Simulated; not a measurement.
**Cost against accuracy in the optics of HgS (Cinnabar)**

Settings are changed, step by step, from a base run on HgS (Cinnabar).

Main program and level: unnamed code; DFT, PBE, plane-wave PAW, default files, scalar-relativistic, independent-particle optical response without local fields.

Most raw output is cut from this account.

In doubt: masses and optical values from hybrid runs of this build are listed as unsure, which bears on optical spectra.

**1. Starting point**

The structure is trigonal, space group P3_221 (No. 154). Conventional cell: a = 4.145 Å, b = 4.145 Å, c = 9.496 Å, α = 90.00°, β = 90.00°, γ = 120.00°. Nearest to Hg lie 2 S at 2.37 Å. S has 2 Hg at 2.37 Å nearest. Farther neighbours and most contacts between anions are not listed.

**2. Spectrum**

The spectrum is a sum over vertical transitions between filled and empty bands at the fixed density, so many empty bands are needed.

File input.yaml:

```yaml
crystal:
  lattice:
    - [4.145, 0.0, 0.0]
    - [-2.0725, 3.5896752987, 0.0]
    - [0.0, 0.0, 9.496]
  atoms:
    - { symbol: Hg, position: [0.2802, 0.2802, 0.0] }
    - { symbol: Hg, position: [0.0, 0.7198, 0.3333333333] }
    - { symbol: Hg, position: [0.7198, 0.0, 0.6666666667] }
    - { symbol: S, position: [0.5111, 0.5111, 0.5] }
    - { symbol: S, position: [0.0, 0.4889, 0.8333333333] }
    - { symbol: S, position: [0.4889, 0.0, 0.1666666667] }
kpoints:
  mp_grid: { grid: [6, 6, 3] }
scf:
  occupations: { method: fixed }
hamiltonian:
  xc: pbe
  pseudopotentials: { kind: paw }
output:
  optics:
    e_range: [0, 20]
    de: 0.05
    sigma: 0.1
    nscf_kmesh: { grid: [6, 6, 3] }
    bands: { spectra_wanted_up_to: 20 }
```

Started as:

```
$ dft run input.yaml --threads 4 --pin off --max-ram 8192MiB --backend cpu --events-out ev --progress --plain --runs-dir out
```

The job ended after 1.8 min (4 threads of Intel Xeon Platinum 8488C (Sapphire Rapids), shared host; peak memory 1.5 GiB).

Read-outs, printed or worked out from the files:

- electronic dielectric constant ε∞, mean over x, y and z (by symmetry where fewer were run): 9.205
- absorption onset, first axis (α over 10⁴ cm⁻¹, or the direct gap if that lies higher): 1.803 eV
- main peak of Im epsilon, first axis: 3.968 eV
- photocurrent from vertical transitions in a film 500 nm thick on a perfect mirror (two passes), AM1.5G, no front reflection, all carriers collected: 20.91 mA/cm²
- least direct gap on the mesh: 1.448 eV
- bands summed: 105
- spectra valid up to: 29.35 eV
- program's estimate of the k-sum error in Im epsilon: 0.07 %
- electrons in the f-sum: 47.45

The Im ε has structure finer than the step of the table below, so its rows give means over 0.5 eV, whole bins alone (the curve runs from 0 to 20 eV). Peaks (eV: height): E ∥ x or y 3.95: 17.3, 5.85: 9.16; E ∥ z 3.55: 18.6, 4.75: 15.3.

The Im ε by photon energy; means over each step:

```
photon energy (eV)  E ∥ x or y  E ∥ z
               1.0           0      0
               1.5       0.111  0.114
               2.0       0.450  0.889
               2.5        1.94   3.21
               3.0        8.24   16.0
               3.5        11.6   17.4
               4.0        15.1   15.2
               4.5        11.7   12.4
               5.0        7.06   10.5
               5.5        8.15   8.37
               6.0        8.42   5.65
               6.5        4.98   3.51
               7.0        4.28   3.69
               7.5        3.94   4.45
               8.0        3.17   3.38
               8.5        3.17   2.91
               9.0        2.91   3.20
               9.5        2.91   3.19
              10.0        2.72   2.42
              10.5        2.12   1.98
              11.0        2.07   1.92
              11.5        1.93   1.92
              12.0        1.88   1.68
              12.5        1.56   1.51
              13.0        1.67   1.35
              13.5        1.22  0.994
              14.0        1.06  0.763
              14.5        1.09  0.804
              15.0        1.15  0.865
              15.5        1.01  0.911
              16.0       0.950   1.06
              16.5       0.953   1.02
              17.0       0.896  0.938
              17.5       0.757  0.779
              18.0       0.769  0.793
              18.5       0.834  0.869
              19.0       0.805  0.794
              19.5       0.754  0.723
```

**3. Base functional on a coarse mesh, 5×5×2**

To tell the functional's effect from that of the sum over k, the base functional is repeated as a sum at the points of a coarse mesh.

input.yaml, the sections that differ from step 2:

```yaml
kpoints:
  mp_grid: { grid: [4, 4, 2] }
scf:
  occupations: { method: fixed }
  n_extra_bands: 20
output:
  optics:
    e_range: [0, 12]
    de: 0.05
    sigma: 0.2
    nscf_kmesh: { grid: [5, 5, 2] }
    kdotp_interpolation: "off"
    bands: scf
# crystal, hamiltonian: as in step 2
```

Wall time 2.6 s (4 threads); peak memory 0.61 GiB.

Numbers from this step:

* electronic dielectric constant ε∞, mean over x, y and z (by symmetry where fewer were run): 8.928
* least direct gap on the mesh: 1.445 eV
* bands summed: 59
* spectra valid up to: 11.49 eV
* electrons in the f-sum: 28.44

The sum runs over mesh points 0.35 Å⁻¹ apart with no interpolation, so peaks are partly noise of the mesh, and static values can be far off.

The runs together, line E ∥ x or y. The Im ε, E ∥ x or y by photon energy; read off at these points:

```
photon energy (eV)  base run  base functional on a coarse mesh, 5×5×2
               1.0         0                                   6.6e-4
               2.0     0.464                                   0.0566
               3.0      9.07                                     7.42
               4.0      17.2                                     17.3
               5.0      6.24                                     5.15
               5.8      9.03                                     6.25
               6.0      8.85                                     9.40
               7.0      4.04                                     5.39
               8.0      3.14                                     4.08
               9.0      2.88                                     3.09
              10.0      2.89                                     3.07
              11.0      2.10                                     2.15
              12.0      1.95                                        -
              13.0      1.69                                        -
              14.0      1.03                                        -
              15.0      1.15                                        -
              16.0     0.959                                        -
              17.0     0.893                                        -
              18.0     0.776                                        -
              19.0     0.796                                        -
              20.0     0.736                                        -
```

ε∞ goes from 9.21 to 8.93 and the least direct gap stays at 1.45 eV, in 2.4 % of the base run's time. The lines are 0.2 eV wide here and 0.1 eV there, which moves peaks by itself. This run lacks the estimate for the higher bands; the summed bands alone gave 9.10 in the other.

**4. Hybrid HSE06**

With a share of exact exchange the empty bands move up; the electron-hole attraction is still left out at this level.

This step: DFT, HSE06, plane-wave PAW, default files, scalar-relativistic, independent-particle optical response without local fields.

Changes to input.yaml since step 3:

```diff
@@ -18,3 +18,3 @@
 hamiltonian:
-  xc: pbe
+  xc: hse06
   pseudopotentials: { kind: paw }
@@ -26,3 +26,2 @@
     nscf_kmesh: { grid: [5, 5, 2] }
-    kdotp_interpolation: "off"
     bands: scf
```

It took 5.2 min on 4 threads; peak memory 1.8 GiB; 20 min of CPU time.

This step gave:

* electronic dielectric constant ε∞, mean over x, y and z (by symmetry where fewer were run): 6.591
* least direct gap on the mesh: 2.310 eV
* spectra valid up to: 8.465 eV
* electrons in the f-sum: 31.52

The sum runs over mesh points 0.35 Å⁻¹ apart with no interpolation, so peaks are partly noise of the mesh and static values carry its error.

The runs together, line E ∥ x or y. Im ε, E ∥ x or y against photon energy; read off at these points:

```
photon energy (eV)  yardstick  hybrid HSE06
              1.00     6.6e-4             0
              1.50     0.0873             0
              2.00     0.0566       0.00597
              2.50       1.89        0.0266
              3.00       7.42        0.0398
              3.50       14.0          1.57
              4.00       17.3          4.82
              4.50       11.8          10.2
              5.00       5.15          14.4
              5.10       5.23          15.1
              5.50       8.30          10.9
              6.00       9.40          5.05
              6.10       10.1          4.85
              6.50       4.87          6.30
              7.00       5.39          6.63
              7.30       3.82          7.84
              7.50       3.29          6.94
              8.00       4.08          4.46
              8.50       3.12             -
              9.00       3.09             -
              9.50       2.73             -
             10.00       3.07             -
             10.50       1.81             -
             11.00       2.15             -
```

Against “base functional on a coarse mesh, 5×5×2”: ε∞ goes from 8.93 to 6.59 and the least direct gap goes from 1.45 to 2.31 eV, at 121 times that run's time.

**5. Functional LDA**

Another local or semilocal functional on the same cell shows how much of the result is the choice of functional.

This step: DFT, LDA, plane-wave PAW, default files, scalar-relativistic, independent-particle optical response without local fields.

Changes to input.yaml since step 4:

```diff
@@ -13,8 +13,7 @@
 kpoints:
-  mp_grid: { grid: [4, 4, 2] }
+  mp_grid: { grid: [6, 6, 3] }
 scf:
   occupations: { method: fixed }
-  n_extra_bands: 20
 hamiltonian:
-  xc: hse06
+  xc: lda
   pseudopotentials: { kind: paw }
@@ -22,6 +21,6 @@
   optics:
-    e_range: [0, 12]
+    e_range: [0, 20]
     de: 0.05
-    sigma: 0.2
-    nscf_kmesh: { grid: [5, 5, 2] }
-    bands: scf
+    sigma: 0.1
+    nscf_kmesh: { grid: [6, 6, 3] }
+    bands: { spectra_wanted_up_to: 20 }
```

The job ended after 1.8 min (4 threads; peak memory 1.5 GiB; 7 min of CPU time).

This step gave:

- electronic dielectric constant ε∞, mean over x, y and z (by symmetry where fewer were run): 9.940
- absorption onset, first axis (α over 10⁴ cm⁻¹, or the direct gap if that lies higher): 1.631 eV
- main peak of Im epsilon, first axis: 3.841 eV
- photocurrent from vertical transitions in a film 500 nm thick on a perfect mirror (two passes), AM1.5G, no front reflection, all carriers collected: 25.57 mA/cm²
- least direct gap on the mesh: 1.320 eV
- bands summed: 105
- spectra valid up to: 29.19 eV
- electrons in the f-sum: 47.44

The runs together, line E ∥ x or y. Table of Im ε, E ∥ x or y by photon energy; read off at these points:

```
photon energy (eV)  base run  functional LDA
              1.00         0               0
              1.50    0.0785           0.271
              2.00     0.464           0.596
              2.50      1.40            3.81
              3.00      9.07            11.7
              3.50      12.0            12.2
              3.85      14.7            18.3
              4.00      17.2            15.6
              4.50      12.2            9.72
              5.00      6.24            6.52
              5.50      8.48            8.98
              5.85      9.16            8.85
              6.00      8.85            8.44
              6.50      4.97            4.78
              7.00      4.04            4.31
              7.50      3.95            3.68
              8.00      3.14            2.89
              8.50      3.27            3.27
              9.00      2.88            2.75
              9.50      2.97            2.66
             10.00      2.89            2.35
             10.50      2.16            2.13
             11.00      2.10            2.12
             11.50      1.89            1.89
             12.00      1.95            1.73
             12.50      1.49            1.61
             13.00      1.69            1.69
             13.50      1.18            1.03
             14.00      1.03            1.08
             14.50      1.05            1.15
             15.00      1.15            1.07
             15.50      1.03           0.961
             16.00     0.959           0.997
             16.50     0.950           0.941
             17.00     0.893           0.874
             17.50     0.748           0.705
             18.00     0.776           0.809
             18.50     0.843           0.831
             19.00     0.796           0.816
             19.50     0.737           0.767
             20.00     0.736           0.751
```

ε∞ goes from 9.21 to 9.94, the least direct gap goes from 1.45 to 1.32 eV, the onset goes from 1.80 to 1.63 eV and the main peak goes from 3.97 to 3.84 eV, at about the same cost.

**6. Spin-orbit coupling**

Spin-orbit coupling splits p, d and f bands, most on heavy atoms, and doubles the states to solve for.

This step: DFT, PBE, plane-wave PAW, default files, with spin-orbit coupling, independent-particle optical response without local fields.

Changes to input.yaml since step 5:

```diff
@@ -17,4 +17,7 @@
 hamiltonian:
-  xc: lda
-  pseudopotentials: { kind: paw }
+  xc: pbe
+  pseudopotentials: { kind: paw_fr }
+magnetization:
+  noncollinear: true
+  spin_orbit: true
 output:
```

The job ended after 14 min (4 threads; peak memory 3.5 GiB).

The run was cut off at the time limit after its SCF cycle had converged; no result of it is taken.

**7. The ladder**

Missteps, static runs and runs along another axis are left out of this table.

Times are for 4 threads of Intel Xeon Platinum 8488C (Sapphire Rapids), shared host. The series side by side:

```
no.                                                        run  electronic dielectric constant ε∞, mean over x, y and z (by symmetry where fewer were run)  least direct gap on the mesh (eV)     time  memory (GiB)
  1                                                   spectrum                                                                                       9.205                              1.448  1.8 min           1.5
  2  base functional on a coarse mesh, 5×5×2 (k not converged)                                                                                       8.928                              1.445    2.6 s          0.61
  3                             hybrid HSE06 (k not converged)                                                                                       6.591                              2.310  5.2 min           1.8
  4                                             functional LDA                                                                                       9.940                              1.320  1.8 min           1.5
```

**8. Outcome**

```json
{
 "electronic dielectric constant ε∞, mean over x, y and z (by symmetry where fewer were run) (independent particles)": "9.21",
 "absorption onset, first axis (α over 10⁴ cm⁻¹, or the direct gap if that lies higher)": "1.80 eV",
 "main peak of Im epsilon, first axis": "3.97 eV",
 "photocurrent from vertical transitions in a film 500 nm thick on a perfect mirror (two passes), AM1.5G, no front reflection, all carriers collected": "20.9 mA/cm²"
}
```

**Reading.** ε∞ moves most in “hybrid HSE06, against base functional on a coarse mesh, 5×5×2” (-26 %) and “functional LDA” (+8 %). The absorption coefficient passes 10⁴ cm⁻¹ at 1.80 eV, inside the visible range. Across the runs of step 7 the electronic dielectric constant ε∞, mean over x, y and z (by symmetry where fewer were run) runs from 6.59 (hybrid HSE06 (k not converged)) to 9.94 (functional LDA), while the wall time spans a factor of 121. Excitons and phonon-assisted transitions are missing, and so are local fields; PBE gaps are as a rule too small, which pulls the onset down and ε∞ up, while the missing spin-orbit coupling works the other way with such heavy atoms. In the base run ε includes the program's bounded estimate of what the bands above those summed add. Spin-orbit coupling is left out of the base run although heavy atoms are present. Besides steps told in other documents, this task had 1 step that ran out of time; those not told in a step above aren't shown.

[Logs are printed without paths, hosts, clocks, repeated set-up lines and the standing remarks that a program may print on its own settings, such as how far it seeks lower states.]

[Hosts, paths, dates, database ids (printed as entryN), source tags and the programs' standing remarks are cut or masked in the printed files.]
